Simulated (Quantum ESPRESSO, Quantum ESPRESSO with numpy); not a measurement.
# BeS: |S| of holes against n = N_ionised, fitted and tested on a withheld row

The database entry behind the starting cell differs from later determinations by our own check (0.1 to 0.3 % short, probably kX units), so it need not match the best structure at ambient conditions.

System: BeS, 1 Be and 1 S in the cell, space group F-43m. Cell as run: a = 3.391, b = 3.391, c = 3.391 Å, angles 60.0, 60.0, 60.0°, 2 atoms. From the study “What limits the mobility in BeS”.

Method: DFT LDA, scalar-relativistic, plane waves, PseudoDojo norm-conserving pseudopotentials (Quantum ESPRESSO 7.5). Settings shared by all rows: cutoff 88 Ry, fixed occupations. The relaxation-time mobilities include in-scattering, computed again from the inputs after a first pass without it. The continuum model cannot tell whether a carrier traps itself on a few atoms, as holes do in many halides and oxides. Two models stand side by side: the polaron model dresses the carrier and counts polar modes alone, while the relaxation-time model keeps the bare mass and adds acoustic and impurity scattering, so their mobilities need not agree. Hellwarth's formula also reads low where kT is well under the phonon energy, by about 3kT/2ħω. These are closed-form models on parabolic, isotropic bands, good for trends.

Parabolic valleys; elastic rates added, polar scattering with in-scattering (Rode's ladder).

The table, with one value held back:

| n = N_ionised (cm⁻³) | \|S\| of holes (μV/K) |
| --- | --- |
| 1.000e15 | 1128 |
| 1.000e16 | 933 |
| 1.000e17 | ? |
| 1.000e18 | 566 |
| 1.000e19 | 379 |
| 1.000e20 | 176 |

Q: Fit the rows given and predict the |S| of holes at n = N_ionised = 1.000e17 cm⁻³.

**Law.** For a non-degenerate semiconductor the Seebeck coefficient moves by (k/e) ln 10 = 198 μV/K for each decade of carriers, a straight line in log10 n. Only rows with |S| over 200 μV/K (a picked bound, near the onset of degeneracy) and past any maximum of |S| are used. In symbols, S = c0 + c1 log10 n, with |S| of holes in μV/K.

**Fit.** Least squares on 4 rows: the means are 17 for log10 n and 751.5 for the value; the sums about the means are Sxx = 10 and Sxy = -1865. So c1 = Sxy/Sxx = -186.5 and c0 = 751.5 − c1 × 17 = 3922.

| n = N_ionised (cm⁻³) | log10 n | computed | fit | computed − fit |
| --- | --- | --- | --- | --- |
| 1.000e15 | 15 | 1128 | 1124.5 | 3.5 |
| 1.000e16 | 16 | 933 | 938.0 | -5.0 |
| 1.000e18 | 18 | 566 | 565.0 | 1.0 |
| 1.000e19 | 19 | 379 | 378.5 | 0.5 |

The slope is -186 μV/K a decade, 94 % of the non-degenerate 198.

**Prediction.** At n = N_ionised = 1.000e17 cm⁻³, log10 n = 17, so the law predicts 751.5 μV/K. The computed value is 745 μV/K, 6.5 below the prediction (0.9 % of it). The row lies between fitted rows, so this is an interpolation. The miss is 2.1 times the rms residual of the fit, 3.1.

Wall times in the study that this comes from, which may hold more runs than are used here (LDA, BeS, 2 atoms, cutoff 88 Ry), on shared hosts:

| program | run | k-mesh | dense mesh | hardware | runs | wall time |
| --- | --- | --- | --- | --- | --- | --- |
| Quantum ESPRESSO's pw.x | SCF | 6×6×6 | – | 4 MPI ranks of Arm Neoverse V2 | 5 | 1.9 to 3.5 s each |
| Quantum ESPRESSO's pw.x | cell relaxation | 8×8×8 | – | 4 MPI ranks of Arm Neoverse V2 | 1 | 13 s |
| Quantum ESPRESSO's pw.x | SCF | 8×8×8 | – | 4 MPI ranks of Arm Neoverse V2 | 1 | 3.7 s |
| Quantum ESPRESSO's pw.x | states at fixed density | 22×22×22 | 22×22×22 | 4 MPI ranks of Arm Neoverse V2 | 1 | 32 s |
| Quantum ESPRESSO's pw.x | bands at fixed density | – | – | 4 MPI ranks of Arm Neoverse V2 | 8 | 1.1 to 11 s each |
| Quantum ESPRESSO's pw.x | relaxation of atoms | 6×6×6 | – | 4 MPI ranks of Arm Neoverse V2 | 2 | 9.5 to 9.8 s each |
| Quantum ESPRESSO's ph.x | phonons by linear response | 8×8×8 | – | 4 MPI ranks of Arm Neoverse V2 | 1 | 42 s |
| Quantum ESPRESSO's dynmat.x | zone-centre modes, IR and Raman | 8×8×8 | – | 1 thread of Arm Neoverse V2 | 2 | 0.51 to 0.52 s each |

Each time is that of one step. Some steps read the files of earlier runs, which need not all be listed here.

[Hosts, paths, dates, database ids (printed as entryN), source tags and the programs' standing remarks are cut or masked in the printed files.]
